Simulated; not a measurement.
Two G0W0 runs on BaTiO3 (Pm-3m).

```yaml
crystal:
  lattice:
    - [4.00600, 0.00000, 0.00000]
    - [0.00000, 4.00600, 0.00000]
    - [0.00000, 0.00000, 4.00600]
  atoms:
    - { symbol: Ba, position: [0.50000, 0.50000, 0.50000] }
    - { symbol: Ti, position: [0.00000, 0.00000, 0.00000] }
    - { symbol: O, position: [0.50000, 0.00000, 0.00000] }
    - { symbol: O, position: [0.00000, 0.50000, 0.00000] }
    - { symbol: O, position: [0.00000, 0.00000, 0.50000] }
```

The cell and positions come from the Crystallography Open Database and are kept as given unless a step says otherwise. Spin-orbit coupling is left out unless a run names it. PAW set soft_1, made with PBE.

The first (start PBE, 4×4×4 mesh, 236 empty bands, screening to 138 eV, plasmon pole; 1 × NVIDIA H100 80GB HBM3 (shared by 6 runs) with 3 threads of AMD EPYC 7R13 (Zen 3), shared host) gave, on its mesh: starting gap 1.79 eV, G0W0 gap 3.14 eV, RPA ε∞ (mean) 7.00, 26 s.

Q: The second changes start from PBE to LDA and frequency model from plasmon pole to contour deformation. What does it give?

It gave: starting gap 1.71 eV, G0W0 gap 3.22 eV, RPA ε∞ (mean) 7.28, 17 s. The G0W0 gap moves by +0.08 eV, −0.09 eV from the start and +0.16 eV from the correction. Σc changes by −0.18 eV at the valence top and −0.15 eV at the conduction bottom, and Σx − Vxc between them by +0.13 eV.

Limits: not at the basis limit; no spin-orbit coupling; coarse k mesh.

[Paths, hosts, dates, memory and timing lines, banners, echoed tables and standing remarks are left out of the program output.]

[Logs are printed without paths, hosts, clocks, repeated set-up lines and the standing remarks that a program may print on its own settings, such as how far it seeks lower states.]

[Runs of the session that timed out or met a known fault of the program may be left out.]

[Cells called generated may have been cut or substituted from an entry of the Crystallography Open Database or the Materials Project.]

[Hosts, paths, dates, database ids (printed as entryN), source tags and the programs' standing remarks are cut or masked in the printed files.]
